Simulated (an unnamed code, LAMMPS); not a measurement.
## Glassy 71SiO2-29BaO (mol %) (65 atoms): cheaper and dearer calculations compared

Aim: see how far forces, energy, pressure and gap of glassy 71SiO2-29BaO (mol %) (65 atoms) move when the settings change, and what each change costs. A setting counts as converged where the r.m.s. difference of forces stays under 1 % of the r.m.s. force.

Program: the unnamed code. Level of theory: Kohn-Sham DFT, PBE, PAW (set soft_2), plane waves. Results are calculated unless marked as measured.

This is a report of a sequence of runs, with most program output left out.

## Step 1: Set-up

The cell holds 65 atoms: 17 Si, 7 Ba and 41 O. Its edges and angles: a = 10.034 Å, b = 10.034 Å, c = 10.034 Å, α = 90.0°, β = 90.0°, γ = 90.0°. 65 atoms (17 Si, 7 Ba, 41 O) placed at random at 3.34 g/cm³, melted at 4000 K for 10 ps at fixed volume with the Morse and Coulomb pair potential with partial charges (Pedone, Malavasi, Menziani, Cormack and Segre, J. Phys. Chem. B 110, 11780 (2006)). Quenched from 4000 K to 300 K at 100 K/ps and fixed volume, held 10 ps at zero pressure.

Limits known from the start: The quench rate of 100 K/ps is orders of magnitude faster than experiment, which tends to freeze in extra defects. The starting topology of bonds comes from the classical model, and needn't be the one that DFT or experiment would give. Sampling is at Γ alone, for a cell whose shortest periodic width is 10 Å. No spin–orbit coupling is included, so levels derived from the heavy atoms are approximate.

## Step 2: Making the structure

A classical potential makes the cell.

This step: classical MD, Morse and Coulomb pair potential with partial charges (Pedone, Malavasi, Menziani, Cormack and Segre, J. Phys. Chem. B 110, 11780 (2006)) (LAMMPS 22 Jul 2025 - Update 4).

Input file in.lmp:

```
# melt-quench of Si17Ba7O41
units metal
atom_style charge
boundary p p p
region box block 0 10.1352 0 10.1352 0 10.1352
create_box 3 box
mass 1 28.0850   # Si
mass 2 137.3270   # Ba
mass 3 15.9990   # O
create_atoms 1 random 17 567148 NULL overlap 1.5 maxtry 2000
create_atoms 2 random 7 567155 NULL overlap 1.5 maxtry 2000
create_atoms 3 random 41 567162 NULL overlap 1.5 maxtry 2000
pair_style hybrid/overlay pedone 5.5 coul/long 8.0
pair_coeff * * coul/long
pair_coeff 1 3 pedone 0.340554 2.006700 2.100000 1   # Si-O
pair_coeff 2 3 pedone 0.065011 1.547596 3.393410 5   # Ba-O
pair_coeff 3 3 pedone 0.042395 1.379316 3.618701 22   # O-O
set type 1 charge 2.4
set type 2 charge 1.2
set type 3 charge -1.2
kspace_style pppm 1.0e-4
neigh_modify delay 0 every 1 check yes
thermo_style custom step time temp pe press density
thermo_modify norm yes
timestep 0.002
thermo 100
min_style cg
minimize 1e-4 1e-4 200 2000
reset_timestep 0
velocity all create 4000 567149 mom yes dist gaussian
fix lim all nve/limit 0.05
fix lan all langevin 4000 4000 0.2 567150 zero yes
thermo 500
run 1000 post no
# [... 7 lines left out ...]
fix md all nvt temp 4000 300 0.2
run 18500 post no
unfix md
thermo 1666
fix md all npt temp 300 300 0.2 iso 0 0 2
run 5000 post no
unfix md
write_dump all custom glass.dump id type xs ys zs modify sort id
```

Launch:

```console
> lmp -in in.lmp -log none -nocite
```

## Step 3: Plane-wave single point

This run is the reference for what follows, at a cutoff of 420 eV.

Input file input.yaml:

```yaml
crystal:
  lattice:
    - [10.03371, 0.0, 0.0]
    - [0.0, 10.03371, 0.0]
    - [0.0, 0.0, 10.03371]
  atoms:
    - { symbol: Si, position: [0.11357, 0.99035, 0.42734] }
    - { symbol: Si, position: [0.4902, 0.21022, 0.30384] }
    - { symbol: Si, position: [0.25095, 0.2477, 0.52964] }
    - { symbol: Si, position: [0.0467, 0.48182, 0.54924] }
    - { symbol: Si, position: [0.54821, 0.71713, 0.21064] }
    - { symbol: Si, position: [0.96962, 0.06284, 0.90884] }
    - { symbol: Si, position: [0.91392, 0.34984, 0.3108] }
    - { symbol: Si, position: [0.28025, 0.8308, 0.6367] }
[... 53 atom lines left out ...]
    - { symbol: O, position: [0.75756, 0.98416, 0.28035] }
    - { symbol: O, position: [0.14666, 0.14254, 0.4852] }
    - { symbol: O, position: [0.67479, 0.35781, 0.03018] }
    - { symbol: O, position: [0.67314, 0.687, 0.62028] }
kpoints:
  mp_grid: { grid: [1, 1, 1] }
hamiltonian:
  xc: pbe
scf:
  occupations: { method: fermi_dirac, width: 0.05 }
output:
  forces: true
  stress: true
  populations: true
  dos:
    method: { smearing: { sigma: 0.1 } }
    de: 0.1
    projected: { site_lists: { Ba: [Ba], O: [O], Si: [Si] } }
  eigenvalues: true
  write_density: true
  write_potential: true
  volumetric_format: npy
```

Launch:

```console
> dft run input.yaml --threads 4 --pin off --max-ram 8192MiB --backend cpu --events-out ev --progress --plain --runs-dir out
```

Run time: 6.7 s. Hardware: 4 threads of Intel Xeon 6975P-C (Granite Rapids), shared host; peak memory 1.2 GiB; 22 s of CPU time.

Numbers from this run:

```
free energy                                      : -75795.0431 eV
free energy per atom                             : -1166.0776 eV/atom
SCF cycles                                       : 9
pressure                                         : 4.999 GPa
r.m.s. force component                           : 1.34 eV/Å
longest force                                    : 5.13 eV/Å
Fermi energy                                     : 6.652 eV
gap (highest filled to lowest empty level) : 3.581 eV
spilling of the projection                       : 0.01421
```

The r.m.s. force component of 1.3 eV/Å and the pressure of 5.0 GPa set the scale for the differences below.

## Step 4: Cutoff 300 eV

The basis is cut, and this run measures the price in accuracy. It goes from 420 to 300 eV.

input.yaml: that of step 3 with these lines changed.

```diff
@@ -22,4 +22,3 @@
   eigenvalues: true
-  write_density: true
-  write_potential: true
-  volumetric_format: npy
+basis:
+  ecutwfc: "300 eV"
```

Elapsed: 3.8 s, on 4 threads; peak memory 0.87 GiB; 13 s of CPU time.

The program notes that the cutoff lies under the one recommended for these potentials.

Forces differ from the reference by 22 meV/Å r.m.s., 1.6 % of their size, over a tolerance of 1 %; the energy by +300 meV/atom, the pressure by +0.023 GPa and the gap by -0.030 eV. The setting is coarser than the default on purpose.

## Step 5: Charge -1 (smearing 0.025 eV, spin polarised)

One electron is added with the atoms held, which probes the frontier levels; spin is allowed. Besides, the occupations change to fermi-dirac smearing of 0.025 eV.

input.yaml, the sections that differ from step 4:

```yaml
total_charge: -1
scf:
  occupations: { method: fermi_dirac, width: 0.025 }
  lower_state_search: "off"
output:
  forces: true
  stress: true
  populations: true
  dos:
    method: { smearing: { sigma: 0.15 } }
    de: 0.1
    projected: { site_lists: { Ba: [Ba], O: [O], Si: [Si] } }
  eigenvalues: true
  write_density: true
  write_potential: true
  volumetric_format: npy
magnetization:
  spin_polarized: true
# crystal, kpoints, hamiltonian: as in step 4
# basis: removed
```

The job ended after 11 s (4 threads; peak memory 1.7 GiB).

The program notes that spin was on with no starting moments.

Keys that differ from the reference: magnetization.spin_polarized = true, scf.lower_state_search = "off", scf.occupations.width = 0.025 and total_charge = -1.

Forces differ from the reference by 54 meV/Å r.m.s., 4.0 % of their size. It took 1.6 times the reference's time (shared host, so rough). The charged cell sits on a uniform background, and 2 levels, counted over both spins, are partly filled, with a moment of 0.00 μB; smearing, self-interaction or a start without moments can each leave the charge so.

Numbers from this run:

```yaml
free_energy: -75786.6719 eV
free_energy_per_atom: -1165.9488 eV/atom
scf_cycles: 17
pressure: 5.144 GPa
r_m_s_force_component: 1.322 eV/Å
longest_force: 5.117 eV/Å
fermi_energy: 8.375 eV
levels_partly_filled_by_over_2_per_cent: 2
spilling_of_the_projection: 0.0144
```

Length of the force by element and coordination:

```
element  coordination  atoms  mean length of the force (eV/Å)  spread  least   most
     Ba           all      7                            0.844   0.342  0.378   1.57
     Ba             6      1                            0.920       0  0.920  0.920
     Ba             7      1                            0.852       0  0.852  0.852
     Ba             8      3                            0.561   0.132  0.378  0.681
     Ba             9      1                             1.57       0   1.57   1.57
     Ba            11      1                            0.892       0  0.892  0.892
      O           all     41                             2.02    1.05  0.185   4.36
      O             2      9                             2.42    1.11   1.06   4.36
      O             3     22                             1.83    1.04  0.308   4.31
      O             4      9                             2.15   0.929  0.185   3.48
      O             5      1                             1.38       0   1.38   1.38
     Si           all     17                             2.43    1.13   1.14   5.12
```

Löwdin charges by element and coordination (they lack the spilled electrons, 0.085 e an atom on average):

```
element  coordination  atoms  mean charge (e)  spread   least    most
     Ba           all      7             1.75  0.0257    1.71    1.80
     Ba             6      1             1.75       0    1.75    1.75
     Ba             7      1             1.74       0    1.74    1.74
     Ba             8      3             1.74  0.0249    1.71    1.77
     Ba             9      1             1.75       0    1.75    1.75
     Ba            11      1             1.80       0    1.80    1.80
      O           all     41           -0.889   0.092   -1.05  -0.800
      O             2      9           -0.829  0.0555  -0.986  -0.804
      O             3     22           -0.874  0.0784   -1.03  -0.800
      O             4      9           -0.967  0.0883   -1.05  -0.837
      O             5      1            -1.04       0   -1.04   -1.04
     Si           all     17             1.69  0.0525    1.59    1.77
```

States in the cell by windows of 1 eV, zero at the Fermi level; the larger projections on atomic orbitals stand beside the total:

```
from (eV)  to (eV)  total up  total down   O p  Si p
      -14      -13       3.8         3.8   4.0   0.3
      -13      -12       5.3         5.3   7.3   0.9
      -12      -11       4.9         4.9   7.1   1.3
      -11      -10      10.9        10.9  16.6   4.1
      -10       -9       2.5         2.5   3.9   0.9
       -9       -8      13.4        13.4  22.1   2.4
       -8       -7      20.3        20.3  35.3   2.3
       -7       -6      21.1        21.1  38.3   1.4
       -6       -5      20.0        20.0  37.1   0.9
       -5       -4      17.2        17.2  32.1   0.8
       -4       -3       3.7         3.7   7.0   0.2
       -3       -1       0.0         0.0   0.0   0.0
       -1        0       0.6         0.6   0.0   0.0
        0        1       3.6         3.6   0.2   0.3
        1        2      10.2        10.2   0.8   2.1
        2        3      15.7        15.7   1.5   4.1
        3        4      13.9        13.9   1.7   5.7
```

Between -26 and -14 eV lie 124 more states.

The levels nearest the highest filled one (over half full), pooled over k-points and spins:

```
level less the highest filled one (eV)  occupation
                                -0.145           1
                                -0.145           1
                               -0.0258           1
                               -0.0258           1
                                     0           1
                                     0           1
                                  3.60         0.5
                                  3.60         0.5
                                  4.43           0
                                  4.43           0
                                  4.51           0
                                  4.51           0
```

Electrostatic potential energy in the ac plane at fractional y = 0.717, with atoms of Si and Ba and O within 0.2 Å of it. With pseudopotentials it is smooth inside the atoms' cores, unlike the true potential.

Ten even steps from '_' (-39 eV) to '@' (12 eV), each cell a mean:
```
@@@@@@@@@@@@%%**====--::++@@@@@@@@@@@@@@@@@@@@@@@@@@@@@@
@@@@@@@@@@@@@@%%%%**..__::%%@@@@@@@@@@@@@@@@@@@@@@@@@@@@
@@@@@@@@@@@@@@@@@@%%==::++@@@@@@@@@@@@@@@@@@@@@@%%%%%%%%
%%@@@@@@@@@@@@@@@@@@@@%%@@@@@@@@@@@@@@@@@@@@%%%%##****##
##%%@@@@@@@@@@@@@@@@@@@@@@@@@@@@@@@@@@@@@@@@%%**==::--==
++%%@@@@##--==%%@@@@@@@@@@@@@@@@@@@@@@@@@@%%##==..____..
==##@@@@==____++@@@@@@@@@@@@@@@@@@@@@@@@@@%%##--..____..
++%%@@@@**::--##%%@@@@@@@@@@@@@@@@@@##**%%@@%%++::....::
##@@@@@@@@%%%%%%%%%%@@%%%%%%%%%%%%**....++@@%%##++====++
@@@@@@@@@@@@@@%%%%%%%%++++**++==++++::::**@@@@%%%%##%%%%
@@@@@@@@@@@@@@@@@@@@%%**++++..__..**####@@@@@@@@@@@@@@@@
@@@@@@@@@@@@@@@@@@@@@@%%%%++..__..**%%@@@@@@@@@@@@@@@@@@
@@@@@@@@@@@@@@@@@@@@@@@@%%##++==++##@@@@@@@@@@@@@@@@@@@@
@@@@@@@@@@@@@@@@@@@@@@@@@@%%##++--**@@@@@@@@@@@@@@%%@@@@
%%@@@@@@@@@@@@@@@@@@@@@@@@@@##..__..##@@@@@@@@%%%%######
**##%%@@@@@@@@@@@@@@@@@@@@@@##..__::%%@@@@@@%%%%**==--==
::**%%%%@@@@@@@@@@@@@@@@@@%%##++==**%%@@@@@@%%**--..____
..++##%%@@@@@@@@@@@@%%##%%**::__..++%%%%@@%%%%**::______
::++%%@@@@@@@@@@@@**::..====______::##%%@@%%%%**--..____
++##%%@@@@@@@@@@%%==____::==______==##%%@@@@%%##**--::--
%%%%@@@@%%%%@@%%##**----**##++--==##%%@@@@@@@@%%%%##**##
@@@@@@++..::**++--==**%%@@%%%%%%%%%%@@@@@@@@@@@@@@%%%%%%
@@@@%%--____==::____==%%@@@@@@@@@@@@@@@@@@@@@@@@@@@@@@@@
@@@@@@##====**::____==##@@@@@@@@@@@@@@@@@@@@@@@@@@@@@@@@
```
Columns run along a (10.0 Å; values clipped at the 3rd and 97th percentile), rows up along c (10.0 Å). Atoms in or near the plane, at fractional coordinates: Si at (0.55, 0.21), Ba at (0.94, 0.26), Ba at (0.92, 0.73), O at (0.20, 0.72), O at (0.40, 0.93), O at (0.16, 0.06), O at (0.58, 0.37), O at (0.39, 0.19).

Valence density in the ac plane at fractional y = 0.717, with atoms of Si and Ba and O within 0.2 Å of it. It is the smooth field of the valence electrons, not physical close to the nuclei.

Values in e/Å³, 13 rows by 16 columns, each cell a mean:
```
0.0 0.1 0.2 0.2 0.3 1.6 4.6 1.6 0.1 0.0 0.0 0.0 0.0 0.0 0.0 0.0
0.0 0.0 0.0 0.1 0.1 0.8 2.7 1.0 0.1 0.0 0.0 0.0 0.0 0.1 0.1 0.1
0.3 0.1 0.4 0.9 0.3 0.1 0.1 0.1 0.0 0.0 0.0 0.0 0.1 0.6 1.1 1.0
0.6 0.2 2.3 4.9 1.1 0.1 0.1 0.0 0.0 0.1 0.3 0.3 0.2 1.0 0.9 1.1
0.2 0.1 0.6 1.3 0.5 0.3 0.6 0.5 0.2 0.5 2.9 2.4 0.3 0.5 0.9 0.8
0.1 0.1 0.1 0.1 0.1 0.3 1.5 1.2 0.4 0.6 1.8 1.4 0.2 0.1 0.1 0.1
0.3 0.3 0.1 0.0 0.0 0.1 0.3 0.3 0.3 0.4 0.3 0.1 0.0 0.0 0.0 0.1
0.2 0.2 0.1 0.0 0.0 0.0 0.0 0.2 1.5 3.5 0.9 0.1 0.0 0.0 0.1 0.1
0.5 0.1 0.0 0.0 0.0 0.0 0.1 0.2 1.8 4.3 1.1 0.1 0.0 0.2 0.9 1.0
1.1 0.2 0.0 0.0 0.1 0.6 1.2 0.5 0.4 0.5 0.2 0.1 0.1 0.6 1.1 0.8
0.6 0.1 0.2 0.1 0.2 2.4 5.3 1.5 0.3 0.2 0.2 0.1 0.0 0.3 0.9 1.0
0.1 0.6 2.8 1.6 0.4 0.8 1.1 0.4 0.2 0.2 0.1 0.0 0.0 0.0 0.1 0.1
0.1 0.8 3.7 2.2 0.4 0.4 0.6 0.2 0.1 0.0 0.0 0.0 0.1 0.1 0.0 0.0
```
Columns run along a (10.0 Å), rows up along c (10.0 Å). Atoms in or near the plane, at fractional coordinates: Si at (0.55, 0.21), Ba at (0.94, 0.26), Ba at (0.92, 0.73), O at (0.20, 0.72), O at (0.40, 0.93), O at (0.16, 0.06), O at (0.58, 0.37), O at (0.39, 0.19).

## Step 6: Spin polarised

Spin is switched on, but no starting moments are typed.

input.yaml, the sections that differ from step 5:

```yaml
scf:
  occupations: { method: fermi_dirac, width: 0.05 }
  lower_state_search: "off"
output:
  forces: true
  stress: true
  populations: true
  dos:
    method: { smearing: { sigma: 0.08 } }
    de: 0.1
    projected: { site_lists: { Ba: [Ba], O: [O], Si: [Si] } }
  eigenvalues: true
# crystal, kpoints, hamiltonian, magnetization: as in step 5
# total_charge: removed
```

Run time: 8.4 s. Hardware: 4 threads; peak memory 1.7 GiB; 30 s of CPU time.

Keys that differ from the reference: magnetization.spin_polarized = true and scf.lower_state_search = "off".

Forces differ from the reference by 0.025 meV/Å r.m.s., 0.0018 % of their size. The run ended on the unpolarised solution; from a start without moments that doesn't show that none is preferred.

Numbers from this run:

| Item | Value |
| --- | --- |
| free energy | -75795.0431 eV |
| free energy per atom | -1166.0776 eV/atom |
| SCF cycles | 15 |
| pressure | 4.999 GPa |
| r.m.s. force component | 1.34 eV/Å |
| longest force | 5.13 eV/Å |
| Fermi energy | 6.652 eV |
| gap (highest filled to lowest empty level) | 3.581 eV |
| spilling of the projection | 0.01421 |

Length of the force by element and coordination:

```
element  coordination  atoms  mean length of the force (eV/Å)  spread  least   most
     Ba           all      7                            0.878   0.344  0.397   1.59
     Ba             6      1                            0.967       0  0.967  0.967
     Ba             7      1                            0.840       0  0.840  0.840
     Ba             8      3                            0.595   0.144  0.397  0.735
     Ba             9      1                             1.59       0   1.59   1.59
     Ba            11      1                            0.965       0  0.965  0.965
      O           all     41                             2.04    1.06  0.223   4.44
      O             2      9                             2.45    1.14   1.05   4.44
      O             3     22                             1.85    1.04  0.344   4.34
      O             4      9                             2.16   0.935  0.223   3.54
      O             5      1                             1.41       0   1.41   1.41
     Si           all     17                             2.47    1.17   1.01   5.13
```

Löwdin charges by element and coordination (they lack the spilled electrons, 0.084 e an atom on average):

```
element  coordination  atoms  mean charge (e)  spread   least    most
     Ba           all      7             1.84   0.013    1.81    1.85
     Ba             6      1             1.83       0    1.83    1.83
     Ba             7      1             1.81       0    1.81    1.81
     Ba             8      3             1.84  0.0017    1.84    1.84
     Ba             9      1             1.84       0    1.84    1.84
     Ba            11      1             1.85       0    1.85    1.85
      O           all     41           -0.885   0.092   -1.04  -0.795
      O             2      9           -0.826  0.0558  -0.983  -0.801
      O             3     22           -0.871  0.0784   -1.03  -0.795
      O             4      9           -0.964  0.0883   -1.04  -0.833
      O             5      1            -1.03       0   -1.03   -1.03
     Si           all     17             1.70  0.0537    1.60    1.78
```

Density of states as counts of states in windows of 1 eV (from the Fermi level), total and the larger projections:

```
from (eV)  to (eV)  total up  total down   O p  Si p  Ba p
      -18      -17       1.3         1.3   0.1   0.3   0.0
      -17      -15       0.0         0.0   0.0   0.0   0.0
      -15      -14       2.2         2.2   0.1   0.0   4.2
      -14      -13      10.1        10.1   0.6   0.1  19.2
      -13      -12       9.9         9.9   2.3   0.2  16.3
      -12      -11       2.9         2.9   3.7   0.3   0.3
      -11      -10       5.8         5.8   8.1   1.1   0.1
      -10       -9       5.0         5.0   7.3   1.4   0.1
       -9       -8      11.1        11.1  17.0   4.2   0.1
       -8       -7       2.1         2.1   3.2   0.7   0.0
       -7       -6      16.0        16.0  26.6   2.6   0.1
       -6       -5      20.4        20.4  35.8   2.1   0.3
       -5       -4      21.2        21.2  38.7   1.3   0.3
       -4       -3      19.1        19.1  35.5   0.8   0.2
       -3       -2      15.3        15.3  28.8   0.7   0.2
       -2       -1       3.0         3.0   5.6   0.2   0.0
       -1        1       0.0         0.0   0.0   0.0   0.0
        1        2       1.0         1.0   0.0   0.0   0.0
        2        3       4.2         4.2   0.3   0.4   0.0
        3        4      11.5        11.5   0.9   2.4   0.0
        4        5      15.7        15.7   1.6   4.2   0.0
```

The curve was stored every 0.10 eV, coarse against its broadening of 0.08 eV, so these counts are rough.

Between -26 and -18 eV lie 79 more states.

The levels nearest the highest filled one (over half full), pooled over k-points and spins:

```
level less the highest filled one (eV)  occupation
                                -0.141           1
                                -0.141           1
                               -0.0699           1
                               -0.0699           1
                                     0           1
                                     0           1
                                  3.58           0
                                  3.58           0
                                  4.32           0
                                  4.32           0
                                  4.43           0
                                  4.43           0
```

(Part 1 of 2 ends here.)

[Logs are printed without paths, hosts, clocks, repeated set-up lines and the standing remarks that a program may print on its own settings, such as how far it seeks lower states.]

[Hosts, paths, dates, database ids (printed as entryN), source tags and the programs' standing remarks are cut or masked in the printed files.]
